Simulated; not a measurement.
# V_Ti in TiO2 (I4_1/amd), charge −2, part 2 of 2

One charge state (−2) of a vacancy in TiO2 (I4_1/amd), run in a cell of 48 host atoms with 1 Ti taken out.

Plane-wave PAW DFT, LDA; relaxation and single points of a defect supercell at fixed charge in a uniform background.

So far: The starting structure; Relaxing the atoms, LDA.

### Step 3. Levels and charges at this geometry

Level of this step: plane-wave PAW DFT, LDA; single point of a charged defect supercell on the structure relaxed with LDA.

This run also reports how far each state near the gap is spread.

The input, qm2.point/input.yaml:

```yaml
crystal:
  checkpoint: "../qm2.relax.run"
  host: checkpoint
total_charge: -2
basis:
  ecutwfc: 420
  xc_grid: 2
hamiltonian:
  xc: lda
kpoints:
  mp_grid: { grid: [1, 1, 1], shift: [0.25, 0.25, 0.25] }
scf:
  occupations: { method: fixed }
  max_iter: 100
output:
  forces: true
  eigenvalues: true
  charged_corrections:
    epsilon: [6.87, 6.87, 6.27]
    static_epsilon: [53.34, 53.34, 27.44]
    defect_position: [0.75, 0.25, 0.5]
  eigenstates: { localisation: true }
  populations: true
checkpoint:
  write: "../qm2.point.run"
  compress: false
  write_wavefunctions: false
  write_every: 100000
```

On the command line:

```bash
$ dft run input.yaml --threads 4 --pin off --max-ram 6594MiB --backend cpu --events-out ev --progress --plain --runs-dir out
```

Numbers of over 12 decimals in the logs are rounded to 6 here.

Log:

```text
[...]
crystal.checkpoint: the structure is that of <dir>, a `relax` run, at its step 12: its result, under lda at a charge of -2 e; 47 atoms read, 0 with a starting moment; no density is read with it (checkpoint.read); crystal.structure_sha256 for this input is
[...]
Crystal: 47 atoms, lattice volume = 528.882 Å³
Basis set: ecut = 420 eV, 10375 PW (Γ), exchange–correlation on 100×100×128 points (8 copies of the dense FFT grid, shifted against one another)
Bands: 234, of which v1, the nominal top of the filled ones, is band 187 counted from 1 (186 counted from 0)
Symmetry: 1 space group operations
[...]
k-points: 1
[...]
SCF iter   1: F=—  HF=-54564.383402 eV  |F-HF|=—  |Δ(HF+E_count)|=         —  Δρ=2.85e-2  dr2=4.54e0  ethr=1.77e-3  ⟨swp⟩=4.0  Hψ=759  notcnv=0  defer=43
[...]
SCF iter  18: F=-54563.417977 eV  HF=-54563.417977 eV  |F-HF|=6.89e-8  |Δ(HF+E_count)|=  8.59e-10  Δρ=3.25e-6  dr2=7.81e-8  ethr=2.67e-11  ⟨swp⟩=2.0  Hψ=551  notcnv=0
SCF 1 converged in 18 iterations: F = -54563.417977 eV  dr2 = 7.81e-8
[...]
SCF converged after 18 iterations
Free energy (F): -54563.417977 eV
[...]
Internal energy: -54563.417977 eV  (E = F + TS)
E sigma→0 (E₀):  -54563.417977 eV
Fermi energy:    6.718820 eV
[...]
--- Forces (eV/Å), atoms counted from 1 ---
  atom   1  Ti     0.00146579    -0.00075973     0.00630808
  atom   2  Ti     0.01457814    -0.00056442     0.00538121
  atom   3  Ti     0.00163618    -0.00490346    -0.00381031
  [... 1 atom left out ...]
  atom   5  O      0.00087785     0.00100062    -0.00163762
  [... 20 atoms left out ...]
  atom  26  Ti     0.00045100    -0.00566452     0.01018883
  atom  27  Ti    -0.00588230    -0.00372958    -0.00101757
  atom  28  O     -0.00222536     0.00061201    -0.01030539
  [... 2 atoms left out ...]
  atom  31  O      0.00112879     0.00315407     0.00053340
  [... 1 atom left out ...]
  atom  33  O     -0.00007659    -0.00329105     0.00201951
  [... 1 atom left out ...]
  atom  35  O      0.00231194    -0.00087471    -0.00112382
  [... 3 atoms left out ...]
  atom  39  Ti    -0.00907727     0.00219767    -0.01398064
  [... 5 atoms left out ...]
  atom  45  O      0.00053947     0.00402219     0.01267754
  [... 2 atoms left out ...]
  max |Σ_I F_I| component: 1.42e-4 eV/Å
[...]
F Makov-Payne    = n/a  (the rows are of the electrons' constant alone; dft place-levels tells what screens the charge)
[...]
--- Band table (eV) ---
[...]
--- Löwdin populations: 47 sites ---
  site symbol       q [e]
     0     Ti     10.7516
     1     Ti     10.7780
     2     Ti     10.7853
  [... 1 atom left out ...]
     4      O      6.5139
  [... 20 atoms left out ...]
    25     Ti     10.7841
    26     Ti     10.7855
    27      O      6.5132
  [... 2 atoms left out ...]
    30      O      6.5216
  [... 1 atom left out ...]
    32      O      6.5141
  [... 1 atom left out ...]
    34      O      6.5214
  [... 3 atoms left out ...]
    38     Ti     10.7841
  [... 5 atoms left out ...]
    44      O      6.5133
  [... 2 atoms left out ...]
  spilling = 0.003477 (of n_electrons = 374.000000)
```

Wall time 11 s (4 threads of Arm Neoverse V2, shared host); peak memory 0.9 GiB; 40 s of CPU time.

States next to the filling edge at the first k-point, on the run's own zero (eigenstates.tsv). The participation number counts the atoms that a state is spread over, of 47; bands count from 0.

```
spin  band  energy (eV)  occupation  participation  largest share on  share
both   181        6.382        2.00           19.8               O33   0.11
both   182        6.430        2.00           17.9               O28   0.12
both   183        6.503        2.00           19.1               O33   0.09
both   184        6.545        2.00           20.3               O33   0.09
both   185        6.584        2.00           21.7               O31   0.11
both   186        6.719        2.00           25.3               O35   0.09
both   187        6.763        0.00           23.8               O35   0.08
both   188        9.560        0.00            9.3              Ti36   0.16
both   189        9.669        0.00           15.3              Ti16   0.12
both   190        9.729        0.00           14.3              Ti38   0.12
both   191        9.864        0.00            7.0              Ti14   0.34
```

Under LDA at one point at (¼, ¼, ¼), the highest filled state is spread over 25 of 47 atoms, and the lowest empty one, 0.04 eV above it, is spread over 24 of 47 atoms.

Löwdin populations of the atoms near the centre, and their excess over far atoms of the same element, which can also hold differences between inequivalent host sites (the log counts sites from 0):

```
atom  distance from the centre (Å)  electrons  excess
 O28                          1.95      6.513  -0.106
 O45                          1.95      6.513  -0.106
  O5                          1.97      6.514  -0.105
 O33                          1.97      6.514  -0.105
 O35                          2.41      6.521  -0.098
 O31                          2.42      6.522  -0.098
Ti26                          2.85     10.784   0.035
Ti39                          2.86     10.784   0.035
```

From the caveats of place-levels on the LDA run of this state at one point at (¼, ¼, ¼), each cut to its opening words:

- charge −2: how wide its charge is, is not read beside other atoms or cores, and a band state would take no correction
- charge −2: its displacements don't fall off away from the defect: farther atoms stand 0.048 Å off the host's places

### Step 4. Summary of results

```json
{
 "charge": "−2",
 "total moment": "none, the run has no spin polarisation",
 "energy over the lowest state of this charge, uncorrected": "0.05 eV",
 "energy gained in the first finished relaxation of this state as set up": "2.79 eV, from the randomly displaced start",
 "largest displacement from the ideal sites": "0.45 Å",
 "atoms nearest to the centre": "O 1.95, O 1.95, O 1.97, O 1.97, O 2.41, O 2.42 Å",
 "highest filled state at the first k-point": "spread over 25 of 47 atoms",
 "lowest empty state at the first k-point": "0.04 eV above it, spread over 24 of 47 atoms"
}
```

**Reading.** At charge −2 the cell relaxes by 2.79 eV from its start (a figure that depends in part on that start) in its first finished relaxation; after the last one (LDA) atoms stand up to 0.45 Å from the ideal sites; at the first k-point the highest filled state is spread over 25 of 47 atoms and the lowest empty one lies 0.04 eV above it. place-levels (LDA) holds charge −2 at 2 μB (lowest) and 0 μB (0.06 eV over the lowest), and puts (−1/−2) at 0.03 eV (no change of the lowest state) and (−2/−3) at 0.04 eV above the valence top, with a gap of 2.09 eV. Another run of this charge, with another spin or start, lies 0.05 eV lower under LDA at one point at (¼, ¼, ¼), a margin that sampling or further relaxation can turn. The energy fell by 2.791 eV from the randomly displaced start; against the sites as typed, O31 ends farthest off, by 0.45 Å, once the mean shift is taken out. Keep in mind: one k-point off the zone centre stands for the whole zone; the images are only 7.5 Å apart; LDA makes the gap too small and tends to spread out bound carriers.

[Logs are printed without paths, hosts, clocks, repeated set-up lines and the standing remarks that a program may print on its own settings, such as how far it seeks lower states.]

[Hosts, paths, dates, database ids (printed as entryN), source tags and the programs' standing remarks are cut or masked in the printed files.]

[A defect's name tells the site on which it was built; relaxed atoms can leave that site.]

[For some hosts the program warned that the k-mesh of the response run may be too coarse for force constants and the static dielectric constant; such warnings are not shown here.]
